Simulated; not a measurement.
# Angle-resolved view of the (110) face of bcc Na (6-atom slab), part 2 of 3

How far below the vacuum do the levels of the (110) face of bcc Na (6-atom slab) lie, and where along the normal do they sit?

DFT, PBEsol, plane-wave PAW, default files, scalar-relativistic.

So far, work function, upper face (eV): step 2 (relaxation) 2.78.

## (3) Bands by layer (continued)

A(k,E), total over k along the path and E. Zero: Fermi level.

Ten even steps from '_' (0.00 eV⁻¹) to '@' (6.57 eV⁻¹), each cell a mean:
```
====--**::--..__..------::======..::++------::::__..::----::
--##**++::..------..::====--++::....--==++==__::----::..====
==**@@--....__..____::==..====::::..::----::..__....__..==::
##****..::....____::::--++----____..::--==......____....::==
++--::........::::....======::::::..::**==......::::....--++
____..::....::..::....::**++::....::::==::....::....::....++
______--::::__..__....::**--::::::::--::::..::..........::==
______..::..::::::..::--__::--::::----__::::..::::::::..--::
______..::::__..__::::::____--====--______--::........::--__
________--::::::::::--________....________::::::::::..--..__
________..--::::::--::______________________--::::::::--____
__________::--::----________________________..--::::--..____
____________::==--____________________________..----..______
____________________________________________________________
____________________________________________________________
____________________________________________________________
____________________________________________________________
____________________________________________________________
____________________________________________________________
____________________________________________________________
____________________________________________________________
____________________________________________________________
```
Columns: k along the path (Å⁻¹) from 0 to 5.53 (not evenly spaced); rows upwards: E (eV) from -7.7 to 2.97.

A(k,E), top over k along the path and E. Zero: Fermi level.

Ten even steps from '0' (0.00 eV⁻¹) to '9' (1.05 eV⁻¹), each cell a mean:
```
665733101344366423645432012443
598421444237647322467513443166
679321111135254332244320110253
755233101333753112354222013236
322222333225652331364222332236
001322323222753113333213233125
000332121223333333312221211233
000122323233013333202322222231
000023111331002332000332112320
000023333220000000000133332310
000003323310000000000033233200
000001333200000000000013333000
000000121000000000000001220000
000000000000000000000000000000
000000000000000000000000000000
000000000000000000000000000000
000000000000000000000000000000
000000000000000000000000000000
000000000000000000000000000000
000000000000000000000000000000
000000000000000000000000000000
000000000000000000000000000000
```
Columns: k along the path (Å⁻¹) from 0 to 5.53 (not evenly spaced); rows upwards: E (eV) from -7.7 to 2.97.

A(k,E), middle over k along the path and E. Zero: Fermi level.

Values in eV⁻¹, 12 rows by 16 columns, each cell a mean:
```
0.44 0.50 0.20 0.11 0.11 0.25 0.36 0.36 0.21 0.24 0.43 0.33 0.12 0.09 0.17 0.37
0.70 0.67 0.13 0.08 0.07 0.19 0.36 0.40 0.11 0.18 0.38 0.22 0.08 0.08 0.12 0.36
0.37 0.30 0.16 0.13 0.13 0.16 0.46 0.34 0.22 0.18 0.48 0.17 0.13 0.14 0.13 0.37
0.02 0.15 0.20 0.13 0.13 0.18 0.44 0.36 0.18 0.30 0.28 0.20 0.16 0.11 0.19 0.34
0.01 0.04 0.25 0.18 0.18 0.24 0.13 0.21 0.37 0.25 0.05 0.28 0.16 0.20 0.17 0.22
0.00 0.01 0.23 0.26 0.26 0.26 0.02 0.02 0.07 0.02 0.01 0.17 0.29 0.24 0.31 0.04
0.00 0.00 0.05 0.30 0.31 0.08 0.01 0.01 0.01 0.01 0.00 0.03 0.26 0.33 0.15 0.01
0.00 0.00 0.01 0.03 0.04 0.01 0.00 0.00 0.00 0.00 0.00 0.00 0.02 0.05 0.01 0.00
0.00 0.00 0.00 0.01 0.01 0.00 0.00 0.00 0.00 0.00 0.00 0.00 0.01 0.01 0.00 0.00
0.00 0.00 0.00 0.00 0.00 0.00 0.00 0.00 0.00 0.00 0.00 0.00 0.00 0.00 0.00 0.00
0.00 0.00 0.00 0.00 0.00 0.00 0.00 0.00 0.00 0.00 0.00 0.00 0.00 0.00 0.00 0.00
0.00 0.00 0.00 0.00 0.00 0.00 0.00 0.00 0.00 0.00 0.00 0.00 0.00 0.00 0.00 0.00
```
Columns: k along the path (Å⁻¹) from 0 to 5.53 (not evenly spaced); rows upwards: E (eV) from -7.7 to 2.97.

Peaks of A(k,E) at the labelled points: for each region the eleven nearest the zero at most, each over 6 % of that point's highest, and the highest may be left out; weight and spread sum the levels within three half widths or 0.3 eV, so near peaks share levels. Peaks of the spectral function, the first 40 of 86 rows:

```
point  weight on  E (eV)  A (1/eV)  weight near the peak  rms spread of levels (eV)
(½,0)      total    0.74     4.092                     2                      0.107
(½,0)      total    0.94      4.55                     3                      0.187
(½,0)      total    1.18      4.82                     4                      0.204
(½,0)      total    1.42     7.224                     3                      0.117
(½,0)      total    1.98     5.798                     2                      0.043
(½,0)      total    2.58     3.859                     2                      0.147
(½,0)      total    2.88     3.818                     1                          0
(½,0)        top    0.94     0.686                 0.305                      0.151
(½,0)        top    1.42     1.353                 0.455                      0.085
(½,0)        top       2     1.298                 0.455                      0.043
(½,0)        top    2.58     0.884                 0.436                      0.146
(½,0)        top    2.88     0.785                 0.202                          0
(½,0)     middle    0.72     0.793                 0.242                      0.052
(½,0)     middle    1.18     0.986                 0.548                      0.134
(½,0)     middle    1.42     1.078                 0.533                      0.121
(½,0)     middle    1.96     1.045                 0.333                      0.033
(½,0)     middle     2.6     0.305                 0.268                       0.12
(½,0)     middle    2.88     0.742                 0.211                          0
    Γ      total   -3.14     3.714                     2                      0.124
    Γ      total    -2.9     3.777                     2                      0.124
    Γ      total   -2.38     3.426                     1                          0
    Γ      total    -1.7     3.332                     1                          0
    Γ      total   -0.84     3.294                     1                          0
    Γ      total    0.06     3.293                     1                          0
    Γ      total    0.84     3.298                     1                          0
    Γ      total    2.06     3.496                     1                          0
    Γ      total     2.4     3.499                     1                          0
    Γ        top   -3.14     0.314                 0.239                      0.112
    Γ        top    -2.9     0.611                 0.239                      0.112
    Γ        top   -2.38     0.781                 0.232                          0
    Γ        top    -1.7     0.777                 0.235                          0
    Γ        top   -0.84     0.698                 0.211                          0
    Γ        top    0.06      0.83                 0.253                          0
    Γ        top    0.84      0.83                 0.253                          0
    Γ        top    2.06     0.834                 0.247                          0
    Γ        top     2.4     0.489                  0.13                          0
    Γ     middle   -3.14      0.78                 0.254                      0.059
    Γ     middle   -2.38     0.877                  0.27                          0
    Γ     middle    -1.7      0.21                 0.056                          0
    Γ     middle   -0.84     0.669                 0.207                          0
```

The DOS has structure finer than the step of the table below, so its rows give means over 2 eV, whole bins alone (the curve runs from -27.1 to 3.83 eV). Peaks (eV: height): total -24.9: 88.5; Na 3s 0.4: 2.88; Na 2p -24.9: 88.4.

* holds the states left over by the projection beside any projected weight of its own. Table of DOS by E, zero at the Fermi level; means over each step; values in states/eV/cell:

```
E (eV)   total    Na 3s  Na 3p*  Na 2p
   -26    5.01  0.00212       0   5.01
   -24    13.0  0.00612       0   13.0
   -22       0        0       0      0
   -20       0        0       0      0
   -18       0        0       0      0
   -16       0        0       0      0
   -14       0        0       0      0
   -12       0        0       0      0
   -10       0        0       0      0
    -8       0        0       0      0
    -6       0        0       0      0
    -4  0.0449   0.0448  1.2e-4      0
    -2    1.61     1.58  0.0265      0
     0    3.09     2.44   0.647      0
     2    4.31     1.17    3.13      0
```

Sums over each group's atoms; a table of it gives point samples, which can step over narrow peaks. The DOS of the group by E, zero at the Fermi level; 7 of 8 lines; values in states/eV:

```
E (eV)  other layers: Na 3s  layer 1: Na 3s  layer 2: Na 3s  layer 3: Na 3s  layer 1: Na 2p  layer 2: Na 2p  layer 3: Na 2p
   -26                    0               0               0               0               0               0               0
   -25               0.0137         0.00473         0.00529         0.00370            18.9            4.19            5.95
   -24                    0               0               0               0               0               0               0
   -23                    0               0               0               0               0               0               0
   -22                    0               0               0               0               0               0               0
   -21                    0               0               0               0               0               0               0
   -20                    0               0               0               0               0               0               0
   -19                    0               0               0               0               0               0               0
   -18                    0               0               0               0               0               0               0
   -17                    0               0               0               0               0               0               0
   -16                    0               0               0               0               0               0               0
   -15                    0               0               0               0               0               0               0
   -14                    0               0               0               0               0               0               0
   -13                    0               0               0               0               0               0               0
   -12                    0               0               0               0               0               0               0
   -11                    0               0               0               0               0               0               0
   -10                    0               0               0               0               0               0               0
    -9                    0               0               0               0               0               0               0
    -8                    0               0               0               0               0               0               0
    -7                    0               0               0               0               0               0               0
    -6                    0               0               0               0               0               0               0
    -5                    0               0               0               0               0               0               0
    -4                    0               0               0               0               0               0               0
    -3                0.286          0.0453           0.120           0.120               0               0               0
    -2                0.794           0.247           0.283           0.264               0               0               0
    -1                 1.10           0.396           0.315           0.387               0               0               0
     0                 1.29           0.483           0.415           0.393               0               0               0
     1                0.862           0.273           0.286           0.303               0               0               0
     2                0.703           0.254           0.245           0.205               0               0               0
     3                0.252          0.0890          0.0853          0.0780               0               0               0
```

Simulated valence spectra by photon energy, shown to 13 eV, since a deeper line would dwarf them at some energies; the 100 % can be that line's tail at the edge; this run's widths, added to any smearing of the DOS itself: Gaussian 0.1 eV, Lorentzian 0.2 eV plus 0.05 an eV of depth. Table of intensity by binding energy, zero at the Fermi level; values in % of the maximum within 13 eV:

```
binding energy (eV)  21.2 eV  100 eV  1486.7 eV  8047.8 eV  9251.7 eV
               -1.0     2.72    19.0       4.29       2.98       2.95
               -0.5     6.41    22.7       7.96       6.65       6.62
                0.0     56.0    64.2       56.0       55.2       55.2
                0.5     99.1    99.2       99.1       99.1       99.1
                1.0     86.7    89.2       88.5       89.1       89.1
                1.5     77.7    82.0       80.5       81.2       81.3
                2.0     58.4    65.8       63.1       64.0       64.1
                2.5     39.6    50.7       45.4       46.3       46.4
                3.0     18.7    35.9       23.9       24.0       24.1
                3.5     4.55    27.8       7.47       5.88       5.85
                4.0     2.04    27.3       4.65       2.69       2.64
                4.5     1.25    28.0       3.90       1.76       1.71
                5.0    0.863    29.1       3.61       1.33       1.28
                5.5    0.638    30.4       3.50       1.10       1.04
                6.0    0.494    31.9       3.50      0.957      0.896
                6.5    0.395    33.5       3.56      0.869      0.805
                7.0    0.323    35.4       3.66      0.815      0.746
                7.5    0.270    37.4       3.80      0.783      0.710
                8.0    0.229    39.5       3.97      0.767      0.690
                8.5    0.197    41.9       4.16      0.764      0.682
                9.0    0.171    44.5       4.39      0.771      0.684
                9.5    0.150    47.4       4.64      0.786      0.694
               10.0    0.133    50.6       4.93      0.810      0.711
               10.5    0.118    54.1       5.25      0.841      0.735
               11.0    0.106    58.0       5.61      0.880      0.766
               11.5        -    62.4       6.02      0.927      0.804
               12.0        -    67.2       6.48      0.982      0.850
               12.5        -    72.7       6.99       1.05      0.904
```

Maxima picked by a test of local sharpness, so broad peaks and shoulders can be missing; peaks within 0.45 eV of a curve's cut are left out. Valence peaks, by row:

```
photon energy (eV)  binding energy (eV)  height (% of the maximum within 13 eV)  main shell  its share (%)
              21.2                  0.6                                     100       Na 3s          98.79
               100                25.05                                   20932       Na 2p            100
               100                  0.6                                     100       Na 3s           78.7
              1487                24.95                                    1950       Na 2p          99.98
              1487                  0.6                                     100       Na 3s          97.98
              8048                 24.9                                   271.6       Na 2p          99.88
              8048                 0.65                                     100       Na 3s          99.72
              9252                 24.9                                   231.2       Na 2p          99.86
              9252                 0.65                                     100       Na 3s          99.76
```

The planar mean, electrostatic potential oscillates, so the rows of the table below give means over windows of 2.93 Å about each position, cut where the curve ends. Its maxima inside the range that stand out by 2 % of the span (Å: eV): 8.2: 1.65, 11.1: 1.73, 14.1: 1.95, 17.0: 1.73, 19.9: 1.65. Its minima: 6.9: -5.86, 9.7: -5.73, 12.6: -5.71, 15.5: -5.71, 18.5: -5.73, 21.3: -5.86.

From the Fermi level. Planar mean, electrostatic potential against z; means over each step:

z (Å), planar mean, electrostatic potential (eV) and a bar from the least value:
```
     1.47       2.78 ##############################
     4.40       2.38 ###########################
     7.33      -1.01 
    10.26      -0.88 #
    13.19      -0.79 ##
    16.12      -0.88 #
    19.05      -0.92 #
    21.98      -0.77 ##
    24.91       2.72 ##############################
    27.84       2.78 ##############################
```

Sums over each group's atoms; left-over states aren't shared out by site. Site centres, by row:

```
       group  element  shell  occupied states  centre of occupied part (eV)  centre up to the window's top (eV)
     layer 1       Na     3s           0.9691                          -1.2                             0.02619
     layer 1       Na     2p            5.998                        -25.06                              -25.06
     layer 2       Na     3s           0.9632                        -1.425                             -0.1451
     layer 2       Na     2p            5.997                        -24.81                              -24.81
     layer 3       Na     3s           0.9529                        -1.378                            -0.09639
     layer 3       Na     2p            5.997                        -24.84                              -24.84
other layers       Na     3s            2.885                        -1.334                            -0.07056
other layers       Na     2p            17.99                         -24.9                               -24.9
```

Recipe: projected DOS times atomic cross section and asymmetry factor (linear light, 10° from the polarisation), occupied states only, Fermi edge at 300 K, a Lorentzian width of 0.2 eV growing by 0.05 eV per eV of binding energy, and a resolution of 0.1 eV. Each atom is damped by exp[−depth/(λ cos θ)], θ = 75° from the normal, λ from the universal curve. Curves are cut 10 eV under the photon energy, above any shell that the free atom's threshold puts out of reach, or at the lower edge of the window: 11.2 eV at 21.2 eV, 27.1 eV at 100 eV, 27.1 eV at 1486.7 eV, 27.1 eV at 8047.8 eV and 27.1 eV at 9251.7 eV. A star in tables and legends marks shells that hold the states left over by the projection (0.5 % of the filled ones), a stand-in for orbitals that the files don't project on. Matrix elements of the solid and inelastic losses aren't modelled, nor non-dipole terms, which matter above 3 keV.

How the area divides among the shells (%):

```
shell  21.2 eV  100 eV  1486.7 eV  8047.8 eV  9251.7 eV
Na 3s     99.1     0.4        5.1       28.6       32.0
Na 2p      0.0    99.6       94.9       71.4       67.9
```

Regions along c: top from 19.9 to 25.3 Å, middle from 12.7 to 15.5 Å. The middle region lies between layers and holds no atom.

States with weight above 0.08 nearest the zero at (½,0) of the zone, within the window kept, -3.1 to 3.1 eV (levels that the program groups as degenerate share a row):

```
E (eV)  weight, total  weight, top  weight, middle
  0.72           1.00         0.07            0.23
  0.94           1.00         0.17            0.01
  1.18           1.00         0.06            0.25
  1.42           1.00         0.23            0.27
  1.43           1.00         0.16            0.01
  1.95           1.00         0.23            0.27
  2.03           1.00         0.23            0.06
  2.58           1.00         0.23            0.06
  2.87           1.00         0.20            0.21
```

States with weight above 0.08 nearest the zero at Γ of the zone, within the window kept, -3.1 to 3.1 eV (levels that the program groups as degenerate share a row):

```
E (eV)  weight, total  weight, top  weight, middle
 -3.15           1.00         0.07            0.24
 -2.90           1.00         0.17            0.01
 -2.37           1.00         0.23            0.27
 -1.71           1.00         0.23            0.06
 -0.85           1.00         0.21            0.21
  0.07           1.00         0.25            0.07
  0.84           1.00         0.25            0.12
  2.06           1.00         0.25            0.11
  2.40           1.00         0.13            0.03
```

States with weight above 0.08 nearest the zero at (0,½) of the zone, within the window kept, -3.1 to 3.1 eV (levels that the program groups as degenerate share a row):

```
E (eV)  weight, total  weight, top  weight, middle
 -0.07           2.00         0.13            0.47
  0.16           2.00         0.33            0.04
  0.63           2.00         0.48            0.50
  1.41           2.00         0.46            0.15
  2.21           2.00         0.42            0.44
```

States with weight above 0.08 nearest the zero at (½,½) of the zone, within the window kept, -3.1 to 3.1 eV (levels that the program groups as degenerate share a row):

```
E (eV)  weight, total  weight, top  weight, middle
 -0.07           2.00         0.13            0.47
  0.16           2.00         0.33            0.04
  0.63           2.00         0.48            0.50
  1.41           2.00         0.46            0.15
  2.21           2.00         0.42            0.44
```

The largest force component on a free atom is 0.005 eV/Å, so the atoms are at rest for these settings too. At the Fermi level the DOS is 2.96 states/eV a cell.

Cost of the run (SCF, states at listed k-points, fields at the nuclei and DOS, PBEsol, Na, 6 atoms, k-mesh 18×18×1, cutoff 420 eV): 14 s of wall time on 4 threads of Intel Xeon Platinum 8488C (Sapphire Rapids), shared host.

(Part 2 of 3 ends here.)

[Logs are printed without paths, hosts, clocks, repeated set-up lines and the standing remarks that a program may print on its own settings, such as how far it seeks lower states.]

[Hosts, paths, dates, database ids (printed as entryN), source tags and the programs' standing remarks are cut or masked in the printed files.]

[Maps of the electrostatic potential energy from the program leave out the sawtooth potential of an applied field or a dipole correction, so their vacuum need not be flat; work functions include it.]
